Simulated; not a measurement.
**B_i (void) (−1) in a 54-atom cell of ZnS (F-43m)**

How does the lattice of ZnS (F-43m) respond to B_i (void) at charge −1, and which states lie at the filling edge? The model is a cell of 54 host atoms with 1 B put in.

Program: an electronic-structure code. Level of theory: plane-wave PAW DFT, r2SCAN; relaxation and single points of a defect supercell at fixed charge in a uniform background. Results are calculated unless marked as measured.

### 1. The structure

The cell holds 55 atoms: 27 Zn, 27 S and 1 B. Cell: a = 11.435 Å, b = 11.435 Å, c = 11.435 Å, α = 60.0°, β = 60.0°, γ = 60.0°. It derives from ZnS (space group F-43m). Nearest the centre at fractional (0.083, 0.750, 0.750): B55 at 0.00 Å, Zn17 at 2.33 Å, Zn13 at 2.33 Å, Zn5 at 2.33 Å, Zn35 at 2.33 Å, S52 at 2.70 Å, S48 at 2.70 Å, S54 at 2.70 Å. The cell carries charge −1.

Known beforehand: the electronic dielectric constant, 6.09, and the static one, 9.21, computed on the host (DFPT, PBEsol, on the r2SCAN cell), and a cell off the functional's own equilibrium shifts the ionic part.

The cell's shortest repeat is 11.4 Å.

### 2. Relaxing the atoms, r2SCAN

Random displacements of about 0.05 Å break the site symmetry at the start, so that the relaxation can reach a distorted minimum if there is one. Forces are taken at one point at (¼, ¼, ¼). The cell holds 1 electron more than the neutral one, with a uniform background that keeps it neutral on the whole.

File qm1.relax/input.yaml:

```yaml
crystal:
  lattice:
    - [0.0, 8.08548368, 8.08548368]
    - [8.08548368, 0.0, 8.08548368]
    - [8.08548368, 8.08548368, 0.0]
  atoms:
    - { symbol: Zn, position: [0.0, 0.0, 0.0] }
    - { symbol: S, position: [0.25, 0.25, 0.25] }
    - { symbol: Zn, position: [0.0, 0.0, 0.33333333] }
    - { symbol: S, position: [0.25, 0.25, 0.58333333] }
    - { symbol: Zn, position: [0.0, 0.0, 0.66666667] }
    - { symbol: S, position: [0.25, 0.25, 0.91666667] }
    - { symbol: Zn, position: [0.0, 0.33333333, 0.0] }
    - { symbol: S, position: [0.25, 0.58333333, 0.25] }
    - { symbol: Zn, position: [0.0, 0.33333333, 0.33333333] }
    - { symbol: S, position: [0.25, 0.58333333, 0.58333333] }
    - { symbol: Zn, position: [0.0, 0.33333333, 0.66666667] }
    - { symbol: S, position: [0.25, 0.58333333, 0.91666667] }
    - { symbol: Zn, position: [0.0, 0.66666667, 0.0] }
    - { symbol: S, position: [0.25, 0.91666667, 0.25] }
    - { symbol: Zn, position: [0.0, 0.66666667, 0.33333333] }
    - { symbol: S, position: [0.25, 0.91666667, 0.58333333] }
    - { symbol: Zn, position: [0.0, 0.66666667, 0.66666667] }
    - { symbol: S, position: [0.25, 0.91666667, 0.91666667] }
    - { symbol: Zn, position: [0.33333333, 0.0, 0.0] }
    - { symbol: S, position: [0.58333333, 0.25, 0.25] }
    - { symbol: Zn, position: [0.33333333, 0.0, 0.33333333] }
    - { symbol: S, position: [0.58333333, 0.25, 0.58333333] }
    - { symbol: Zn, position: [0.33333333, 0.0, 0.66666667] }
    - { symbol: S, position: [0.58333333, 0.25, 0.91666667] }
    - { symbol: Zn, position: [0.33333333, 0.33333333, 0.0] }
    - { symbol: S, position: [0.58333333, 0.58333333, 0.25] }
    - { symbol: Zn, position: [0.33333333, 0.33333333, 0.33333333] }
    - { symbol: S, position: [0.58333333, 0.58333333, 0.58333333] }
    - { symbol: Zn, position: [0.33333333, 0.33333333, 0.66666667] }
    - { symbol: S, position: [0.58333333, 0.58333333, 0.91666667] }
    - { symbol: Zn, position: [0.33333333, 0.66666667, 0.0] }
    - { symbol: S, position: [0.58333333, 0.91666667, 0.25] }
    - { symbol: Zn, position: [0.33333333, 0.66666667, 0.33333333] }
    - { symbol: S, position: [0.58333333, 0.91666667, 0.58333333] }
    - { symbol: Zn, position: [0.33333333, 0.66666667, 0.66666667] }
    - { symbol: S, position: [0.58333333, 0.91666667, 0.91666667] }
    - { symbol: Zn, position: [0.66666667, 0.0, 0.0] }
    - { symbol: S, position: [0.91666667, 0.25, 0.25] }
    - { symbol: Zn, position: [0.66666667, 0.0, 0.33333333] }
    - { symbol: S, position: [0.91666667, 0.25, 0.58333333] }
    - { symbol: Zn, position: [0.66666667, 0.0, 0.66666667] }
    - { symbol: S, position: [0.91666667, 0.25, 0.91666667] }
    - { symbol: Zn, position: [0.66666667, 0.33333333, 0.0] }
    - { symbol: S, position: [0.91666667, 0.58333333, 0.25] }
    - { symbol: Zn, position: [0.66666667, 0.33333333, 0.33333333] }
    - { symbol: S, position: [0.91666667, 0.58333333, 0.58333333] }
    - { symbol: Zn, position: [0.66666667, 0.33333333, 0.66666667] }
    - { symbol: S, position: [0.91666667, 0.58333333, 0.91666667] }
    - { symbol: Zn, position: [0.66666667, 0.66666667, 0.0] }
    - { symbol: S, position: [0.91666667, 0.91666667, 0.25] }
    - { symbol: Zn, position: [0.66666667, 0.66666667, 0.33333333] }
    - { symbol: S, position: [0.91666667, 0.91666667, 0.58333333] }
    - { symbol: Zn, position: [0.66666667, 0.66666667, 0.66666667] }
    - { symbol: S, position: [0.91666667, 0.91666667, 0.91666667] }
    - { symbol: B, position: [0.083333, 0.75, 0.75] }
  host:
    repeats: [3, 3, 3]
    atoms:
      - { symbol: Zn, position: [0.0, 0.0, 0.0] }
      - { symbol: S, position: [0.75, 0.75, 0.75] }
total_charge: -1
basis:
  ecutwfc: 500
  xc_grid: 2
hamiltonian:
  xc: r2scan
  pseudopotentials: { kind: paw, paw: { folder: soft_1 } }
kpoints:
  mp_grid: { grid: [1, 1, 1], shift: [0.25, 0.25, 0.25] }
scf:
  occupations: { method: fixed }
  max_iter: 100
output:
  forces: true
  charged_corrections:
    epsilon: 6.09
    static_epsilon: 9.21
    defect_position: [0.083333, 0.75, 0.75]
relax:
  f_tol: 0.02
  max_steps: 80
  random_displacement: { amplitude: 0.05, seed: 3400 }
checkpoint:
  write: "../qm1.relax.run"
  compress: false
  write_wavefunctions: true
  write_every: 100000
```

Started as:

```
$ dft run input.yaml --threads 4 --pin off --max-ram 15073MiB --backend cpu --events-out ev --progress --plain --runs-dir out
```

Numbers of over 12 decimals in the logs are rounded to 6 here.

The log of the run:

```text
[... repeated set-up lines and file paths are left out, and long positions are rounded to six places ...]
Engine: dft, x86_64-unknown-linux-gnu
Pseudopotentials: kind: paw
Pseudopotential: Zn, paw, valence charge 12, recommended cutoff 500 eV (meta_gga), soft_1/Zn.paw
Pseudopotential: S, paw, valence charge 6, recommended cutoff 500 eV (meta_gga), soft_1/S.paw
Pseudopotential: B, paw, valence charge 3, recommended cutoff 500 eV (meta_gga), soft_1/B.paw
Functional definition: r2SCAN
  parameter k0 = 0.174
  parameter k1 = 0.065
  parameter a1 = 4.9479
  exchange = r2scan_x(k0 = k0, k1 = k1, a1 = a1)
  correlation = r2scan_c
Crystal: 55 atoms, lattice volume = 1057.178 Å³
Basis set: ecut = 500 eV, 26813 PW (Γ), exchange–correlation on 180×180×180 points (8 copies of the dense FFT grid, shifted against one another)
Bands: 300, of which v1, the nominal top of the filled ones, is band 245 counted from 1 (244 counted from 0)
Symmetry: 1 space group operations
k-points: 1
Non-local potential: Zn, projectors of the file, l = 0: 2, l = 1: 2, l = 2: 3, l = 3: 1
Non-local potential: S, projectors of the file, l = 0: 2, l = 1: 2, l = 2: 1
Non-local potential: B, projectors of the file, l = 0: 2, l = 1: 2, l = 2: 1
PAW form: soft (Blöchl's): semilocal exchange-correlation on the pseudo side does not see the compensation charge
PAW frozen core: Zn, regenerated for the run's functional (the file was generated under x = pbe(κ = 0.804, μ = 0.219515), c = pbe(β = 0.066725))
PAW frozen core: S, regenerated for the run's functional (the file was generated under x = pbe(κ = 0.804, μ = 0.219515), c = pbe(β = 0.066725))
PAW frozen core: B, regenerated for the run's functional (the file was generated under x = pbe(κ = 0.804, μ = 0.219515), c = pbe(β = 0.066725))
PAW one-centre angular grid: Zn, 590 points (default); XC on 160 Gauss nodes
PAW one-centre angular grid: S, 302 points (default); XC on 160 Gauss nodes
PAW one-centre angular grid: B, 302 points (default); XC on 223 of its mesh's 2233 points in the sphere
Initial density: superposition of atomic densities (chi_scale 0.1, normalization cell, long waves kept (reshape's long-wave potential 0.03 eV rms))
Initial wavefunctions: pseudopotential atomic-orbital guess
Functional: x = r2scan, c = r2scan; τ floored in thin density (d = 2e-4 eV/Å³)
SCF iter   1: F=—  HF=-114442.193058 eV  |F-HF|=—  |Δ(HF+E_count)|=         —  Δρ=4.65e-2  dr2=1.65e1  dr2_τ=5.03e-1  ethr=3.10e-3  ⟨swp⟩=5.0  Hψ=1096  notcnv=0  defer=53
preconditioner: auto → Resta (q_TF=auto, 2.400 Å⁻¹)  ε∞=5.7  [insulator: Δε(μ)=0.158 eV  Ē_g=11.668 eV  n_scr=258 (ndim 8)  ℏωp=25.3 eV  f_vac=0.000  ε∞_Penn≈5.7]
SCF iter   2: F=—  HF=-114441.175630 eV  |F-HF|=—  |Δ(HF+E_count)|=    1.02e0  Δρ=1.89e-2  dr2=3.18e0  dr2_τ=4.44e-2  ethr=3.10e-3  ⟨swp⟩=3.0  Hψ=484  notcnv=0  defer=52
SCF iter   3: F=—  HF=-114441.492403 eV  |F-HF|=—  |Δ(HF+E_count)|=   3.17e-1  Δρ=1.21e-2  dr2=9.71e-1  dr2_τ=1.20e-2  ethr=6.48e-4  ⟨swp⟩=3.0  Hψ=470  notcnv=0  defer=52
SCF iter   4: F=—  HF=-114441.373956 eV  |F-HF|=—  |Δ(HF+E_count)|=   1.18e-1  Δρ=3.58e-3  dr2=1.25e-1  dr2_τ=5.12e-3  ethr=1.98e-4  ⟨swp⟩=2.0  Hψ=548  notcnv=0  defer=52
SCF iter   5: F=—  HF=-114441.384738 eV  |F-HF|=—  |Δ(HF+E_count)|=   1.08e-2  Δρ=1.50e-3  dr2=2.14e-2  dr2_τ=4.43e-4  ethr=2.54e-5  ⟨swp⟩=3.0  Hψ=471  notcnv=0  defer=53
SCF iter   6: F=—  HF=-114441.390333 eV  |F-HF|=—  |Δ(HF+E_count)|=   5.59e-3  Δρ=7.34e-4  dr2=1.32e-2  dr2_τ=1.57e-4  ethr=4.36e-6  ⟨swp⟩=3.0  Hψ=471  notcnv=0  defer=53
SCF iter   7: F=—  HF=-114441.389094 eV  |F-HF|=—  |Δ(HF+E_count)|=   1.24e-3  Δρ=2.01e-4  dr2=6.91e-4  dr2_τ=7.36e-6  ethr=2.70e-6  ⟨swp⟩=2.0  Hψ=469  notcnv=0  defer=53
SCF iter   8: F=—  HF=-114441.389821 eV  |F-HF|=—  |Δ(HF+E_count)|=   7.27e-4  Δρ=1.38e-4  dr2=2.42e-4  dr2_τ=3.85e-6  ethr=1.41e-7  ⟨swp⟩=2.0  Hψ=518  notcnv=0  defer=52
SCF iter   9: F=—  HF=-114441.389804 eV  |F-HF|=—  |Δ(HF+E_count)|=   1.71e-5  Δρ=4.06e-5  dr2=2.30e-5  dr2_τ=8.82e-7  ethr=4.95e-8  ⟨swp⟩=2.0  Hψ=467  notcnv=0  defer=52
SCF iter  10: F=-114441.389803 eV  HF=-114441.389806 eV  |F-HF|=2.18e-6  |Δ(HF+E_count)|=   1.37e-6  Δρ=1.98e-5  dr2=3.13e-6  dr2_τ=4.69e-8  ethr=2.04e-9  ⟨swp⟩=5.0  Hψ=1257  notcnv=0
SCF 1 converged in 10 iterations: F = -114441.389803 eV  dr2 = 3.13e-6
  greatest PAW one-centre occupation: 0.984 electrons in one spin orbital (limit 2), on the Zn atom at site 38 (counted from 0), in its partial waves of l = 2
relax step   1: F+E_penalty+E_count = -114441.38980333 eV  Δ(F+E_penalty+E_count) = +0.000e0 eV  max|allowed force component| = 9.642e-1 eV/Å  Δτ_max = 0.0000 Å  (10 SCF iters, dr2 threshold 1.00e-5 eV, accepted)
[... the SCF cycles and remarks between the steps are left out from here to the last step ...]
relax step   2: F+E_penalty+E_count = -114442.22018407 eV  Δ(F+E_penalty+E_count) = -8.304e-1 eV  max|allowed force component| = 9.943e-1 eV/Å  Δτ_max = 0.0975 Å  (7 SCF iters, dr2 threshold 5.81e-5 eV, accepted)
relax step   3: F+E_penalty+E_count = -114442.73609409 eV  Δ(F+E_penalty+E_count) = -5.159e-1 eV  max|allowed force component| = 1.144e0 eV/Å  Δτ_max = 0.1950 Å  (6 SCF iters, dr2 threshold 6.18e-5 eV, accepted)
relax step   4: F+E_penalty+E_count = -114443.04286535 eV  Δ(F+E_penalty+E_count) = -3.068e-1 eV  max|allowed force component| = 6.739e-1 eV/Å  Δτ_max = 0.1654 Å  (6 SCF iters, dr2 threshold 1.00e-4 eV, accepted)
relax step   5: F+E_penalty+E_count = -114443.30092255 eV  Δ(F+E_penalty+E_count) = -2.581e-1 eV  max|allowed force component| = 8.203e-1 eV/Å  Δτ_max = 0.1934 Å  (6 SCF iters, dr2 threshold 1.00e-4 eV, accepted)
relax step   6: F+E_penalty+E_count = -114443.53769150 eV  Δ(F+E_penalty+E_count) = -2.368e-1 eV  max|allowed force component| = 7.427e-1 eV/Å  Δτ_max = 0.1953 Å  (6 SCF iters, dr2 threshold 1.00e-4 eV, accepted)
relax step   7: F+E_penalty+E_count = -114443.76146378 eV  Δ(F+E_penalty+E_count) = -2.238e-1 eV  max|allowed force component| = 4.798e-1 eV/Å  Δτ_max = 0.1956 Å  (6 SCF iters, dr2 threshold 1.00e-4 eV, accepted)
relax step   8: F+E_penalty+E_count = -114443.97751130 eV  Δ(F+E_penalty+E_count) = -2.160e-1 eV  max|allowed force component| = 3.683e-1 eV/Å  Δτ_max = 0.1966 Å  (6 SCF iters, dr2 threshold 9.61e-5 eV, accepted)
relax step   9: F+E_penalty+E_count = -114444.21040325 eV  Δ(F+E_penalty+E_count) = -2.329e-1 eV  max|allowed force component| = 4.675e-1 eV/Å  Δτ_max = 0.1968 Å  (6 SCF iters, dr2 threshold 5.66e-5 eV, accepted)
relax step  10: F+E_penalty+E_count = -114444.45163747 eV  Δ(F+E_penalty+E_count) = -2.412e-1 eV  max|allowed force component| = 3.927e-1 eV/Å  Δτ_max = 0.1975 Å  (7 SCF iters, dr2 threshold 1.00e-4 eV, accepted)
relax step  11: F+E_penalty+E_count = -114444.63711484 eV  Δ(F+E_penalty+E_count) = -1.855e-1 eV  max|allowed force component| = 5.492e-1 eV/Å  Δτ_max = 0.1950 Å  (6 SCF iters, dr2 threshold 1.00e-4 eV, accepted)
relax step  12: F+E_penalty+E_count = -114444.79644587 eV  Δ(F+E_penalty+E_count) = -1.593e-1 eV  max|allowed force component| = 2.771e-1 eV/Å  Δτ_max = 0.1948 Å  (7 SCF iters, dr2 threshold 1.00e-4 eV, accepted)
relax step  13: F+E_penalty+E_count = -114444.86745452 eV  Δ(F+E_penalty+E_count) = -7.101e-2 eV  max|allowed force component| = 1.497e-1 eV/Å  Δτ_max = 0.2000 Å  (7 SCF iters, dr2 threshold 1.95e-5 eV, accepted)
relax step  14: F+E_penalty+E_count = -114444.87638815 eV  Δ(F+E_penalty+E_count) = -8.934e-3 eV  max|allowed force component| = 1.024e-1 eV/Å  Δτ_max = 0.0540 Å  (6 SCF iters, dr2 threshold 5.70e-6 eV, accepted)
relax step  15: F+E_penalty+E_count = -114444.87986196 eV  Δ(F+E_penalty+E_count) = -3.474e-3 eV  max|allowed force component| = 2.422e-2 eV/Å  Δτ_max = 0.0170 Å  (6 SCF iters, dr2 threshold 3.06e-6 eV, accepted)
SCF iter   1: F=—  HF=-114444.878052 eV  |F-HF|=—  |Δ(HF+E_count)|=         —  Δρ=2.59e-4  dr2=4.34e-4  dr2_τ=1.90e-3  ethr=1.11e-6  ⟨swp⟩=6.0  Hψ=745  notcnv=0  defer=53
SCF iter   2: F=—  HF=-114444.879667 eV  |F-HF|=—  |Δ(HF+E_count)|=   1.61e-3  Δρ=1.44e-4  dr2=9.66e-5  dr2_τ=3.15e-6  ethr=8.86e-8  ⟨swp⟩=3.0  Hψ=656  notcnv=0  defer=53
SCF iter   3: F=—  HF=-114444.880350 eV  |F-HF|=—  |Δ(HF+E_count)|=   6.83e-4  Δρ=5.18e-5  dr2=1.59e-5  dr2_τ=4.01e-7  ethr=1.97e-8  ⟨swp⟩=2.0  Hψ=467  notcnv=0  defer=52
SCF iter   4: F=—  HF=-114444.880358 eV  |F-HF|=—  |Δ(HF+E_count)|=   8.24e-6  Δρ=2.74e-5  dr2=4.45e-6  dr2_τ=4.61e-8  ethr=3.25e-9  ⟨swp⟩=2.0  Hψ=494  notcnv=0  defer=52
SCF iter   5: F=—  HF=-114444.880356 eV  |F-HF|=—  |Δ(HF+E_count)|=   1.98e-6  Δρ=5.78e-6  dr2=5.30e-7  dr2_τ=7.70e-9  ethr=9.09e-10  ⟨swp⟩=2.0  Hψ=467  notcnv=0  defer=52
SCF iter   6: F=-114444.880356 eV  HF=-114444.880356 eV  |F-HF|=6.43e-9  |Δ(HF+E_count)|=   9.74e-8  Δρ=1.53e-6  dr2=3.07e-8  dr2_τ=8.12e-10  ethr=2.04e-11  ⟨swp⟩=5.0  Hψ=1257  notcnv=0
SCF 16 converged in 6 iterations: F = -114444.880356 eV  dr2 = 3.07e-8
relax step  16: F+E_penalty+E_count = -114444.88035599 eV  Δ(F+E_penalty+E_count) = -4.940e-4 eV  max|allowed force component| = 7.071e-3 eV/Å  Δτ_max = 0.0052 Å  (6 SCF iters, accepted)
NSCF: frozen V_eff on 1 k-points
the band table was solved once a step of the walk had ended and its energy, with any forces and stress, was formed, with the checks that follow a solve (1340 applications of the Hamiltonian). They found nothing against the state; [...]
iter 1 solved again at ethr=6.26e-12 eV; its pass at ethr=3.10e-3 eV (dr2=3.07e-8 eV) is discarded
SCF iter   1: F=—  HF=-114444.880356 eV  |F-HF|=—  |Δ(HF+E_count)|=         —  Δρ=1.53e-6  dr2=3.07e-8  dr2_τ=8.12e-10  ethr=6.26e-12  ⟨swp⟩=1.0  Hψ=832  notcnv=0
SCF iter   2: F=-114444.880356 eV  HF=-114444.880356 eV  |F-HF|=4.37e-11  |Δ(HF+E_count)|=   1.91e-9  Δρ=8.27e-7  dr2=1.28e-8  dr2_τ=1.19e-10  ethr=6.26e-12  ⟨swp⟩=4.0  Hψ=931  notcnv=0
SCF 17 converged in 2 iterations: F = -114444.880356 eV  dr2 = 1.28e-8
NSCF: frozen V_eff on 1 k-points
the band table was solved once a step of the walk had ended and its energy, with any forces and stress, was formed, with the checks that follow a solve (930 applications of the Hamiltonian). They found nothing against the state; [...]
SCF converged after 2 iterations
Free energy (F): -114444.880356 eV
Harris-Foulkes:  -114444.880356 eV  (|F-HF|=4.37e-11)
Internal energy: -114444.880356 eV  (E = F + TS)
E sigma→0 (E₀):  -114444.880356 eV
Fermi energy:    7.589141 eV
--- Per-component energies (eV) ---
  E_band       = 15.072345
  E_kinetic    = 6880.462823
  E_local      = -61238.838548  (includes V_loc(G=0)·N_el)
  E_nonlocal   = 23251.122404
  E_hartree    = 23422.958732
  E_xc         = -4202.745364
  E_vxc        = -3854.474806  (∫ρ·V_xc dr)
  E_paw        = -68480.493468  (= ΣΔE_a)
  E_vpaw       = -12056.202997  (= ΣTr[D̂ρ^β])
  E_aug_tail   = 0.001910  (compensation charges beyond the density's cutoff)
  E_vtau       = 187.083467  (kinetic-family band-sum trace: ∫τ·v_τ [+ j·A + Jᵃ·Aᵃ] dr)
  E_ewald      = -34069.436046
  E_core_change = -7.912799  (= ΣΔE_core)
  E_smearing   = -0.000000  (= −TS)
  E_closure    = -0.000000  (closes the sum)
  E_deformation_potential = -12.044097  (in the stress; not in F)
  Σ components = -114444.880356   (vs F -114444.880356, Δ=0.00e0)
--- Forces (eV/Å), atoms counted from 1 ---
  atom   1  Zn    -0.00040313     0.00084166     0.00101738
  atom   2  S      0.00180084     0.00032541     0.00277256
  [... 2 atoms left out ...]
  atom   5  Zn     0.00097068     0.00019651    -0.00077946
  [... 4 atoms left out ...]
  atom  10  S     -0.00582433    -0.00349126    -0.00315085
  [... 2 atoms left out ...]
  atom  13  Zn     0.00094446     0.00027417     0.00135652
  [... 2 atoms left out ...]
  atom  16  S     -0.00082119    -0.00008150    -0.00008179
  atom  17  Zn     0.00064235    -0.00161993    -0.00143646
  [... 17 atoms left out ...]
  atom  35  Zn     0.00547102     0.00376748     0.00555311
  [... 12 atoms left out ...]
  atom  48  S     -0.00046282    -0.00095899    -0.00284277
  [... 3 atoms left out ...]
  atom  52  S     -0.00170989    -0.00024978     0.00040246
  [... 1 atom left out ...]
  atom  54  S     -0.00309661     0.00077154     0.00047511
  atom  55  B      0.00048988    -0.00338430    -0.00248591
  max |Σ_I F_I| component: 9.11e-4 eV/Å
--- Charged-cell corrections in eV (Makov–Payne, q = -1.000 e, ε = 9.210) ---
  F (periodic)     = -114444.880356  (uncorrected; the corrections below are reported, never added to it)
  E_corr1          = +0.221642  (monopole, q²α_M/2εL)
  F Makov-Payne    = -114444.658714  (F + E_corr1; no measured alignment; for a localised charge, not one spread in a band: unchecked)
  no potential alignment in this run, which stands beside a crystal: run the host's input off dft write-host-input, and read the two finished runs by dft place-levels (neither reads a slab, a wire or a sheet, whose cell leaves a vacuum)
--- Band table (eV) ---
  k-point 0: bands = ["-8.0916", "-7.7369", "-7.5617", "-7.4648", [... 292 left out ...] "12.9350", "12.9560", "12.9784", "13.0932"]
--- Relaxed structure (16 steps of the walk, 16 accepted, 0 SCFs on fresh bases) ---
  F+E_penalty+E_count = -114444.88035599 eV   max|allowed force component| = 7.071e-3 eV/Å
  atoms:
    - { symbol: Zn, position: [-0.006207, 0.004332, 0.003727] }
    - { symbol: S, position: [0.245262, 0.254564, 0.254114] }
    [... 2 atoms left out ...]
    - { symbol: Zn, position: [-0.007217, 0.006070, 0.668183] }
    [... 4 atoms left out ...]
    - { symbol: S, position: [0.376802, 0.515023, 0.514293] }
    [... 2 atoms left out ...]
    - { symbol: Zn, position: [-0.007261, 0.668768, 0.005538] }
    [... 2 atoms left out ...]
    - { symbol: S, position: [0.241565, 0.934713, 0.587587] }
    - { symbol: Zn, position: [0.014916, 0.658693, 0.657935] }
    [... 17 atoms left out ...]
    - { symbol: Zn, position: [0.297508, 0.685947, 0.685592] }
    [... 12 atoms left out ...]
    - { symbol: S, position: [0.917671, 0.587701, 0.913915] }
    [... 3 atoms left out ...]
    - { symbol: S, position: [0.917581, 0.914629, 0.587036] }
    [... 1 atom left out ...]
    - { symbol: S, position: [0.911999, 0.920793, 0.920211] }
    - { symbol: B, position: [0.219467, 0.618141, 0.617550] }
```

The job ended after 19 min (4 threads of AMD EPYC 7571, shared host; peak memory 3 GiB; 71 min of CPU time).

Relaxation path:

```csv
step,energy less that of the first step (eV),largest force component (eV/Å)
1,0.0000,0.9642
2,-0.8304,0.9943
3,-1.3463,1.1438
4,-1.6531,0.6739
5,-1.9111,0.8203
6,-2.1479,0.7427
7,-2.3717,0.4798
8,-2.5877,0.3683
9,-2.8206,0.4675
10,-3.0618,0.3927
11,-3.2473,0.5492
12,-3.4066,0.2771
13,-3.4777,0.1497
14,-3.4866,0.1024
15,-3.4901,0.0242
16,-3.4906,0.0071
```

The atoms that moved most (Å, from the sites as typed, ahead of the random displacement, the mean shift of all atoms taken out):

```
atom      dx      dy      dz  length
 B55  -2.133   0.031   0.031   2.133
 S10  -1.106   0.469   0.470   1.290
Zn35   0.313  -0.135  -0.137   0.368
Zn33  -0.200  -0.151   0.152   0.293
Zn29  -0.199   0.151  -0.150   0.291
 S12   0.185   0.076  -0.033   0.203
 S16   0.185  -0.032   0.074   0.202
 S26  -0.094  -0.020   0.168   0.193
```

The largest force component ends at 0.0071 eV/Å, within the tolerance of 0.02 eV/Å. The energy fell by 3.49 eV, counted from the randomly displaced start.

Neighbours of B55 at the end:

```csv
atom,distance (Å)
S10,1.780
Zn17,1.987
Zn35,1.998
Zn29,2.990
Zn33,2.992
S48,3.441
S52,3.442
S16,3.588
S12,3.589
```

Among the atoms that came to bonding distance: S10–B55 1.78 Å (from 2.70).

[end of part 1 of 2]

[Logs are printed without paths, hosts, clocks, repeated set-up lines and the standing remarks that a program may print on its own settings, such as how far it seeks lower states.]

[Hosts, paths, dates, database ids (printed as entryN), source tags and the programs' standing remarks are cut or masked in the printed files.]

[A defect's name tells the site on which it was built; relaxed atoms can leave that site.]

[For some hosts the program warned that the k-mesh of the response run may be too coarse for force constants and the static dielectric constant; such warnings are not shown here.]
